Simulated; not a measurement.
# BaZrS3 (Pnma): how G0W0 depends on its starting point

One-shot GW is not self-consistent; how far does the start matter for BaZrS3 (Pnma)?

Program: an electronic-structure code. Level of theory: G0W0 on several functionals, plane waves, PAW. Results are calculated unless marked as measured.

Report form: the programs' logs are mostly left out.

In doubt: masses and optical values from hybrid runs of this build are listed as unsure (step 4), which bears on the screening that GW takes from such a start.

**1. Starting point**

Symmetry: Pnma, No. 62, orthorhombic system. Conventional cell: a = 7.054 Å, b = 9.974 Å, c = 7.061 Å, α = 90.00°, β = 90.00°, γ = 90.00°. Nearest to Ba lie 10 S at 3.14 to 3.96 Å. Nearest to Zr lie 6 S at 2.54 to 2.55 Å. Nearest to S lie 2 Zr at 2.54 Å and 4 Ba at 3.14 to 3.96 Å. S has 2 Zr at 2.55 Å and 3 Ba at 3.15 to 3.44 Å nearest. Farther neighbours and most contacts between anions are not listed.

Geometry: measured lattice cell, ions relaxed with PBE; the structure entry is the Materials Project's. The runs that relaxed it are not among those shown. Spin-orbit coupling is left out unless a step names it. The default PAW set here is soft_2. Its files were made with PBE.

**2. G0W0 on LDA**

Now the one-shot GW correction: screening in the RPA, then the self-energy of the levels asked for.

This step: G0W0 on LDA, plane waves, PAW.

Contents of input.yaml:

```yaml
crystal:
  lattice:
    - [7.054, 0.0, 0.0]
    - [0.0, 9.9736, 0.0]
    - [0.0, 0.0, 7.061]
  atoms:
    - { symbol: Ba, position: [0.0467139228, 0.25, 0.0083856206] }
    - { symbol: Ba, position: [0.4532860772, 0.75, 0.5083856206] }
    - { symbol: Ba, position: [0.5467139228, 0.25, 0.4916143794] }
    - { symbol: Ba, position: [0.9532860772, 0.75, 0.9916143794] }
    - { symbol: Zr, position: [0.0, 0.0, 0.5] }
    - { symbol: Zr, position: [0.5, 0.0, 0.0] }
    - { symbol: Zr, position: [0.5, 0.5, 0.0] }
    - { symbol: Zr, position: [0.0, 0.5, 0.5] }
    - { symbol: S, position: [0.9940911329, 0.25, 0.5669055681] }
    - { symbol: S, position: [0.5059088671, 0.75, 0.0669055681] }
    - { symbol: S, position: [0.4940911329, 0.25, 0.9330944319] }
    - { symbol: S, position: [0.0059088671, 0.75, 0.4330944319] }
    - { symbol: S, position: [0.2103586645, 0.9652862086, 0.7887166129] }
    - { symbol: S, position: [0.2896413355, 0.0347137914, 0.2887166129] }
    - { symbol: S, position: [0.7103586645, 0.5347137914, 0.7112833871] }
    - { symbol: S, position: [0.7896413355, 0.4652862086, 0.2112833871] }
    - { symbol: S, position: [0.7896413355, 0.0347137914, 0.2112833871] }
    - { symbol: S, position: [0.7103586645, 0.9652862086, 0.7112833871] }
    - { symbol: S, position: [0.2896413355, 0.4652862086, 0.2887166129] }
    - { symbol: S, position: [0.2103586645, 0.5347137914, 0.7887166129] }
kpoints:
  mp_grid: { grid: [2, 2, 2] }
hamiltonian:
  xc: lda
scf:
  occupations: { method: fixed }
gw:
  n_empty_bands: 689
  ecut_chi: 72
  qp_bands: [v2, c2]
  qp_kpoints: band_edges
  screening: { model: contour_deformation }
```

Run with:

```
$ dft run input.yaml --threads 32 --pin off --max-ram 129024MiB --backend cuda --events-out ev --progress --plain --runs-dir out --devices 1 --max-vram 157GiB  # rebuilt from the run's record
```

Run time: 11 s. Hardware: 1 × NVIDIA GB200 with 32 threads of Arm Neoverse V2, shared host; peak memory 3.4 GiB.

This step gave:

- bands summed: 769
- RPA ε∞ on this mesh (eigenvalues): 13.26, 14.67, 17.34
- plane waves in the screening matrix: 673
- q-points in the mesh: 8
- G0W0 gap on the mesh: 1.665 eV
- k of the valence top: 0, 0, 0
- k of the conduction bottom: 0, 0, 0
- starting gap on the mesh: 0.8470 eV
- Z at the valence top: 0.7233
- Z at the conduction bottom: 0.7417
- least direct G0W0 gap on the computed points: 1.665 eV

The gap on the mesh goes from 0.85 eV to 1.67 eV, a correction of +0.82 eV. Between the two edge states, bare exchange in place of the xc potential would open the gap by 7.43 eV, and correlation takes back 6.62 eV.

**3. G0W0 on PBE**

The same correction from a different start measures what one shot leaves open.

This step: G0W0 on PBE, plane waves, PAW.

Changes to input.yaml since step 2:

```diff
@@ -29,3 +29,3 @@
 hamiltonian:
-  xc: lda
+  xc: pbe
 scf:
```

Wall time 10 s (1 × NVIDIA GB200 with 32 threads); peak memory 3.3 GiB.

This step gave:

- bands summed: 769
- RPA ε∞ on this mesh (eigenvalues): 11.59, 12.67, 14.73
- plane waves in the screening matrix: 673
- q-points in the mesh: 8
- G0W0 gap on the mesh: 1.706 eV
- k of the valence top: 0, 0, 0
- k of the conduction bottom: 0, 0, 0
- starting gap on the mesh: 0.9741 eV
- Z at the valence top: 0.7270
- Z at the conduction bottom: 0.7447
- least direct G0W0 gap on the computed points: 1.706 eV

Against the run with 2×2×2 mesh, 689 empty bands, screening to 72 eV on LDA, the gap moves by +0.04 eV, while the start moved by +0.13 eV.

**4. G0W0 on HSE06**

This step: G0W0 on HSE06, plane waves, PAW.

Changes to input.yaml since step 3:

```diff
@@ -29,3 +29,3 @@
 hamiltonian:
-  xc: pbe
+  xc: hse06
 scf:
```

Run time: 55 s. Hardware: 1 × NVIDIA GB200 with 32 threads; peak memory 4 GiB; 3.8 min of CPU time.

Numbers from this step:

* bands summed: 769
* RPA ε∞ on this mesh (eigenvalues): 7.208, 7.606, 8.222
* plane waves in the screening matrix: 673
* G0W0 gap on the mesh: 1.987 eV
* k of the valence top: 0, 0, 0
* k of the conduction bottom: 0, 0, 0
* starting gap on the mesh: 1.777 eV
* least direct G0W0 gap on the computed points: 1.987 eV

Against the run with 2×2×2 mesh, 689 empty bands, screening to 72 eV on PBE, the gap moves by +0.28 eV, while the start moved by +0.80 eV.

**5. Side by side**

All on the 2×2×2 mesh with 689 empty bands and screening to 72 eV. Times are wall times on 1 × NVIDIA GB200 with 32 threads of Arm Neoverse V2, shared host, good to a factor of about two.

```csv
start,starting gap (eV),shift (eV),G0W0 gap (eV),RPA ε∞ (harmonic mean),"Z (valence, conduction)",time
LDA,0.85,+0.82,1.67,14.90,"0.72, 0.74",11 s
PBE,0.97,+0.73,1.71,12.87,"0.73, 0.74",10 s
HSE06,1.78,+0.21,1.99,7.66,"0.77, 0.78",55 s
```

How the two edges are built up, in eV (the quasiparticle level is the starting level plus Σx plus Σc less Vxc):

```csv
run,edge,start,Σx,Σc,Vxc,Z,QP
LDA,valence top,7.25,-18.27,2.29,-15.91,0.72,7.18
LDA,conduction bottom,8.10,-9.56,-4.33,-14.63,0.74,8.85
PBE,valence top,7.47,-18.29,2.35,-15.74,0.73,7.28
PBE,conduction bottom,8.45,-9.57,-4.26,-14.36,0.74,8.99
HSE06,valence top,6.89,-18.34,2.18,-16.29,0.77,7.03
HSE06,conduction bottom,8.67,-9.14,-4.10,-13.58,0.78,9.02
```

For a hybrid start, Vxc holds its share of exact exchange.

**6. What came out**

```yaml
g0w0_lda: 1.67 eV (start 0.85 eV)
g0w0_pbe: 1.71 eV (start 0.97 eV)
g0w0_hse06: 1.99 eV (start 1.78 eV)
known_limits: not at the basis limit; no spin-orbit coupling; coarse k mesh
```

**Reading.** The starting gaps span 0.93 eV and the G0W0 gaps 0.32 eV. Between LDA and HSE06, 0.32 eV of the 0.93 eV survives, 35 %. HSE06 screens less than LDA (ε∞ 7.66 against 14.90). Of the 0.32 eV by which its G0W0 gap is higher, the correlation part gives +0.34 eV, and exchange with the one-particle terms, which follow the orbitals, −0.02 eV. The smallest correction, +0.21 eV, is on HSE06, the start nearest to reproducing itself. Bands and cutoff are finite, so the gap is not at the basis limit. The miss can reach some tenths of an eV and take either sign; the mesh is an error of its own. The 2×2×2 mesh is coarse for this cell (its supercell is 14 Å along the shortest edge). The RPA ε∞ on it, from the LDA start, is 13.26, 14.67 and 17.34; such meshes misread the long-range screening, most where the gap is narrow. The many-body steps are scalar-relativistic: spin-orbit coupling is not in them.

[Paths, hosts, dates, memory and timing lines, banners, echoed tables and standing remarks are left out of the program output.]

[Logs are printed without paths, hosts, clocks, repeated set-up lines and the standing remarks that a program may print on its own settings, such as how far it seeks lower states.]

[Runs of the session that timed out or met a known fault of the program may be left out.]

[Cells called generated may have been cut or substituted from an entry of the Crystallography Open Database or the Materials Project.]

[Hosts, paths, dates, database ids (printed as entryN), source tags and the programs' standing remarks are cut or masked in the printed files.]
